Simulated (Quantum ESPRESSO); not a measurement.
# InP (F-43m): phonons by level of theory

How much do the vibrations of InP (F-43m) move from one level of theory to another?

Calculated with Quantum ESPRESSO 7.5; DFT LDA, scalar-relativistic, plane waves, PseudoDojo norm-conserving pseudopotentials.

**What experiment says.**

“Effect of the Indentation Load on the Raman Spectra of the InP Crystal” (2022, pmc:9331096) reports for InP, zinc blende (B3), by confocal micro-Raman, 532 nm (undoped (001) wafer, vertical gradient freeze, not indented): Raman mode (TO) 306.9 ± 0.3 cm⁻¹ [TO mode is forbidden in backscattering from a (001) surface, so the line is weak].

The database entry behind the starting cell differs from later determinations by our own check (0.1 to 0.3 % short, probably kX units), so it need not match the best structure at ambient conditions.

### 1. Set-up

The structure is cubic, space group F-43m (No. 216). The conventional cell has a = 5.861 Å, b = 5.861 Å, c = 5.861 Å, α = 90.00°, β = 90.00°, γ = 90.00°. In has 4 P at 2.54 Å nearest. Nearest to P lie 4 In at 2.54 Å. Farther neighbours are not listed.

### 2. A probe with smearing

Before anything dear is run, a loose run with smearing shows whether this is a metal and how far the cell is from rest.

Input file probe.in:

```
&control
   calculation = 'scf'
   prefix = 'x'
   outdir = './tmp'
   pseudo_dir = './pseudo'
   tprnfor = .true.
   tstress = .true.
   verbosity = 'high'
/
&system
   ibrav = 0
   nat = 2
   ntyp = 2
   ecutwfc = 70.0
   occupations = 'smearing'
   smearing = 'gaussian'
   degauss = 0.01
/
&electrons
   conv_thr = 1.0d-07
   mixing_beta = 0.7
   electron_maxstep = 100
/
ATOMIC_SPECIES
 In    114.8180  In.upf
 P      30.9738  P.upf
CELL_PARAMETERS angstrom
     0.000000000    2.930500000    2.930500000
     2.930500000    0.000000000    2.930500000
     2.930500000    2.930500000    0.000000000
ATOMIC_POSITIONS crystal
 In     0.000000000   0.000000000   0.000000000
 P      0.250000000   0.250000000   0.250000000
K_POINTS automatic
 6 6 6 0 0 0
```

Started as:

```console
$ OMP_NUM_THREADS=1 mpirun -n 4 pw.x -nk 4 -in probe.in > probe.out
```

The log of the run:

```text
[banners, grids, parts of the stress and lines that vanish by symmetry left out]
Program PWSCF v.7.5
     Message from routine setup:
     using ibrav=0 with symmetry is DISCOURAGED, use correct ibrav instead
[...]
kinetic-energy cutoff     =      70.0000  Ry
     charge density cutoff     =     280.0000  Ry
     scf convergence threshold =      1.0E-07
[...]
Exchange-correlation= SLA  PW   NOGX NOGC
                           (   1   4   0   0   0   0   0)
[...]
24 Sym. Ops. (no inversion) found
[...]
(     0          1          0      )
                  (     0          0          1      )
[...]
( -0.0000000  1.0000000  0.0000000 )
                  ( -0.0000000  0.0000000  1.0000000 )
[...]
(     1          0         -1      )
                  (     0          0         -1      )
[...]
(  0.0000000  1.0000000 -0.0000000 )
[...]
(     1         -1          0      )
                  (     0         -1          0      )
[...]
(  0.0000000 -0.0000000  1.0000000 )
                  (  0.0000000 -1.0000000  0.0000000 )
[...]
number of k points=    16  Gaussian smearing, width (Ry)=  0.0100
[...]
End of self-consistent calculation
[...]
the Fermi energy is     7.1494 ev
!    total energy              =    -146.43743372 Ry
[...]
convergence has been achieved in   6 iterations
[...]
atom    1 type  1   force =     0.00000000    0.00000000    0.00000000
     atom    2 type  2   force =     0.00000000    0.00000000    0.00000000
[...]
Total force =     0.000000     Total SCF correction =     0.000000
[...]
total   stress  (Ry/bohr**3)                   (kbar)     P=      -13.92
[...]
XML data file, charge density, pseudopotentials, collected wavefunctions

   JOB DONE.
```

Wall time 8.4 s (4 MPI ranks of Intel Xeon at 2.50GHz (Skylake/Cascade Lake), shared host).

This step gave:

| Item | Value |
| --- | --- |
| volume per atom | 25.17 Å³ |
| pressure | -1.392 GPa |
| gap on the k-mesh | 0.4831 eV |

A gap of 0.48 eV opens on this mesh, so the crystal is taken as an insulator; the start stands at -1.4 GPa.

### 3. Relaxation

The relaxation runs at a cutoff a fifth above that of the response, since stress converges more slowly with the basis than frequencies do. Forces and stress are brought to rest with tight thresholds.

Input file relax.in:

```
&control
   calculation = 'vc-relax'
   prefix = 'x'
   outdir = './tmp'
   pseudo_dir = './pseudo'
   tprnfor = .true.
   tstress = .true.
   forc_conv_thr = 2.0d-05
   etot_conv_thr = 1.0d-07
   nstep = 40
/
&system
   ibrav = 0
   nat = 2
   ntyp = 2
   ecutwfc = 84
   occupations = 'fixed'
   nbnd = 11
/
&electrons
   conv_thr = 1.0d-11
   mixing_beta = 0.7
   electron_maxstep = 100
/
&ions
/
&cell
   press_conv_thr = 0.2
/
ATOMIC_SPECIES
 In    114.8180  In.upf
 P      30.9738  P.upf
CELL_PARAMETERS angstrom
     0.000000000    2.930500000    2.930500000
     2.930500000    0.000000000    2.930500000
     2.930500000    2.930500000    0.000000000
ATOMIC_POSITIONS crystal
 In     0.000000000   0.000000000   0.000000000
 P      0.250000000   0.250000000   0.250000000
K_POINTS automatic
 10 10 10 0 0 0
```

Started as:

```console
$ OMP_NUM_THREADS=1 mpirun -n 4 pw.x -nk 4 -in relax.in > relax.out
```

The log of the run:

```text
[banners, grids, parts of the stress and lines that vanish by symmetry left out]
[banner, memory and clock lines left out]
Program PWSCF v.7.5

[...]
kinetic-energy cutoff     =      84.0000  Ry
     charge density cutoff     =     336.0000  Ry
     scf convergence threshold =      1.0E-11
[...]
energy convergence thresh.=      1.0E-07
     force convergence thresh. =      2.0E-05
     press convergence thresh. =      2.0E-01
     Exchange-correlation= SLA  PW   NOGX NOGC
                           (   1   4   0   0   0   0   0)
[...]
24 Sym. Ops. (no inversion) found
[...]
number of k points=    47
[...]
End of self-consistent calculation
[...]
highest occupied, lowest unoccupied level (ev):     6.8815    7.3682
!    total energy              =    -146.43854407 Ry
[...]
convergence has been achieved in  11 iterations
[...]
atom    1 type  1   force =     0.00000000    0.00000000    0.00000000
     atom    2 type  2   force =     0.00000000    0.00000000   -0.00000000
     Total force =     0.000000     Total SCF correction =     0.000000
[...]
total   stress  (Ry/bohr**3)                   (kbar)     P=      -13.41
[...]
number of bfgs steps    =   0
[...]
CELL_PARAMETERS (angstrom)
[...]
ATOMIC_POSITIONS (crystal)
In               0.0000000000        0.0000000000        0.0000000000
P                0.2500000000        0.2500000000        0.2500000000
[...]
New effective cutoffs (rho, wfc):  337.52   84.38
[...]
End of self-consistent calculation
[...]
highest occupied, lowest unoccupied level (ev):     6.9697    7.4940
!    total energy              =    -146.43871995 Ry
[...]
convergence has been achieved in   7 iterations
[...]
atom    1 type  1   force =     0.00000000    0.00000000    0.00000000
     atom    2 type  2   force =     0.00000000    0.00000000    0.00000000
     Total force =     0.000000     Total SCF correction =     0.000000
[...]
total   stress  (Ry/bohr**3)                   (kbar)     P=       -8.89
[...]
number of bfgs steps    =   1
[...]
CELL_PARAMETERS (angstrom)
[...]
ATOMIC_POSITIONS (crystal)
In               0.0000000000       -0.0000000000        0.0000000000
P                0.2500000000        0.2500000000        0.2500000000
[...]
New effective cutoffs (rho, wfc):  339.85   84.96
[...]
End of self-consistent calculation
[...]
highest occupied, lowest unoccupied level (ev):     7.1038    7.6845
!    total energy              =    -146.43884637 Ry
[...]
convergence has been achieved in   8 iterations
[...]
atom    1 type  1   force =     0.00000000   -0.00000000   -0.00000000
     atom    2 type  2   force =    -0.00000000    0.00000000    0.00000000
     Total force =     0.000000     Total SCF correction =     0.000000
[...]
total   stress  (Ry/bohr**3)                   (kbar)     P=       -1.80
[...]
number of bfgs steps    =   2
[...]
CELL_PARAMETERS (angstrom)
[...]
ATOMIC_POSITIONS (crystal)
[...]
New effective cutoffs (rho, wfc):  340.44   85.11
[...]
End of self-consistent calculation
[...]
highest occupied, lowest unoccupied level (ev):     7.1379    7.7329
!    total energy              =    -146.43885158 Ry
[...]
convergence has been achieved in   7 iterations
[...]
atom    1 type  1   force =    -0.00000000   -0.00000000   -0.00000000
     atom    2 type  2   force =     0.00000000   -0.00000000   -0.00000000
     Total force =     0.000000     Total SCF correction =     0.000000
[...]
total   stress  (Ry/bohr**3)                   (kbar)     P=        0.04
[...]
number of bfgs steps    =   3
[...]
small trust_radius: resetting bfgs history
[...]
CELL_PARAMETERS (angstrom)
[...]
ATOMIC_POSITIONS (crystal)
[...]
New effective cutoffs (rho, wfc):  340.43   85.11
[...]
End of self-consistent calculation
[...]
highest occupied, lowest unoccupied level (ev):     7.1376    7.7325
!    total energy              =    -146.43885158 Ry
[...]
convergence has been achieved in   3 iterations
[...]
atom    1 type  1   force =     0.00000000    0.00000000    0.00000000
     atom    2 type  2   force =     0.00000000    0.00000000    0.00000000
     Total force =     0.000000     Total SCF correction =     0.000000
[...]
total   stress  (Ry/bohr**3)                   (kbar)     P=        0.03
[...]
bfgs converged in   5 scf cycles and   4 bfgs steps
[...]
End of BFGS Geometry Optimization
     Final enthalpy           =    -146.4388515834 Ry
     File ./tmp/x.bfgs deleted, as requested
[...]
CELL_PARAMETERS (angstrom)
[...]
ATOMIC_POSITIONS (crystal)
In               0.0000000000        0.0000000000        0.0000000000
P                0.2500000000        0.2500000000        0.2500000000
[...]
Final scf calculation at the relaxed structure.
[...]
kinetic-energy cutoff     =      84.0000  Ry
     charge density cutoff     =     336.0000  Ry
     scf convergence threshold =      1.0E-13
[...]
press convergence thresh. =      2.0E-01
     Exchange-correlation= SLA  PW   NOGX NOGC
                           (   1   4   0   0   0   0   0)
[...]
24 Sym. Ops. (no inversion) found
[...]
number of k points=    47
[...]
c_bands:  1 eigenvalues not converged
     c_bands:  1 eigenvalues not converged
     c_bands:  1 eigenvalues not converged
[...]
End of self-consistent calculation
[...]
highest occupied, lowest unoccupied level (ev):     7.1376    7.7325
!    total energy              =    -146.43885035 Ry
[...]
convergence has been achieved in  13 iterations
[...]
atom    1 type  1   force =     0.00000000    0.00000000    0.00000000
     atom    2 type  2   force =     0.00000000    0.00000000    0.00000000
     Total force =     0.000000     Total SCF correction =     0.000000
[...]
total   stress  (Ry/bohr**3)                   (kbar)     P=        0.02
[...]
XML data file, charge density, pseudopotentials, collected wavefunctions
```

Run time: 2.1 min. Hardware: 4 MPI ranks.

The steps of the relaxation:

```tsv
step	energy less that of the first step (eV)	largest force (eV/Å)	pressure (GPa)	volume (Å³)
1	0.0000	0.0000	-1.34	50.33
2	-0.0024	0.0000	-0.89	49.99
3	-0.0041	0.0000	-0.18	49.48
4	-0.0042	0.0000	0.00	49.35
5	-0.0042	0.0000	0.00	49.35
6	-0.0042	0.0000	0.00	49.35
```

```tsv
conventional cell, symmetrised	before	after	change
a (Å)	5.861	5.823	-0.7 %
b (Å)	5.861	5.823	-0.7 %
c (Å)	5.861	5.823	-0.7 %
volume (Å³/atom)	25.17	24.68	-2.0 %
```

Final coordinates:

```
In P
1.0
     0.00000    2.91129    2.91129
     2.91129    0.00000    2.91129
     2.91129    2.91129    0.00000
In P
1 1
Direct
  0.00000 0.00000 0.00000
  0.25000 0.25000 0.25000
```

The last row of the table of steps is pw.x's closing run on a basis chosen anew for the final cell, so its energy can jump.

Numbers from this step:

```yaml
volume_per_atom: 24.68 Å³
pressure: 0.002 GPa
gap_on_the_k_mesh: 0.5949 eV
```

The volume changes by -2.0 % from the cell with which this run began.

### 4. Self-consistent run for the response

The response is built on this ground state, so it is converged far tighter than an energy would need. With a gap, occupations are fixed, which also allows the response to an electric field.

Input file scf.in:

```
&control
   calculation = 'scf'
   prefix = 'x'
   outdir = './tmp'
   pseudo_dir = './pseudo'
   tprnfor = .true.
   tstress = .true.
/
&system
   ibrav = 0
   nat = 2
   ntyp = 2
   ecutwfc = 70.0
   occupations = 'fixed'
   nbnd = 11
/
&electrons
   conv_thr = 1.0d-12
   mixing_beta = 0.7
   electron_maxstep = 100
/
ATOMIC_SPECIES
 In    114.8180  In.upf
 P      30.9738  P.upf
CELL_PARAMETERS angstrom
     0.000000000    2.911293188    2.911293188
     2.911293188    0.000000000    2.911293188
     2.911293188    2.911293188    0.000000000
ATOMIC_POSITIONS crystal
 In     0.000000000   0.000000000   0.000000000
 P      0.250000000   0.250000000   0.250000000
K_POINTS automatic
 10 10 10 0 0 0
```

Started as:

```console
$ OMP_NUM_THREADS=1 mpirun -n 4 pw.x -nk 4 -in scf.in > scf.out
```

The log of the run:

```text
[banners, grids, parts of the stress and lines that vanish by symmetry left out]
[banner, memory and clock lines left out]
Program PWSCF v.7.5

[...]
kinetic-energy cutoff     =      70.0000  Ry
     charge density cutoff     =     280.0000  Ry
     scf convergence threshold =      1.0E-12
[...]
Exchange-correlation= SLA  PW   NOGX NOGC
                           (   1   4   0   0   0   0   0)
[...]
24 Sym. Ops. (no inversion) found
[...]
number of k points=    47
[...]
End of self-consistent calculation
[...]
highest occupied, lowest unoccupied level (ev):     7.1376    7.7325
!    total energy              =    -146.43881648 Ry
[...]
convergence has been achieved in  10 iterations
[...]
atom    1 type  1   force =    -0.00000000    0.00000000    0.00000000
     atom    2 type  2   force =     0.00000000   -0.00000000   -0.00000000
     Total force =     0.000000     Total SCF correction =     0.000000
[...]
total   stress  (Ry/bohr**3)                   (kbar)     P=       -0.01
[...]
XML data file, charge density, pseudopotentials, collected wavefunctions
```

The job ended after 26 s (4 MPI ranks; 1.7 min of CPU time).

Read from the output:

| Quantity | Value |
| --- | --- |
| pressure | -0.001 GPa |

The cell stands at -0.001 GPa, close enough for phonons.

[end of part 1 of 4]

[Host names and launcher messages were left out of these logs when they were recorded.]

[Logs are printed without paths, hosts, clocks, repeated set-up lines and the standing remarks that a program may print on its own settings, such as how far it seeks lower states.]

[Hosts, paths, dates, database ids (printed as entryN), source tags and the programs' standing remarks are cut or masked in the printed files.]
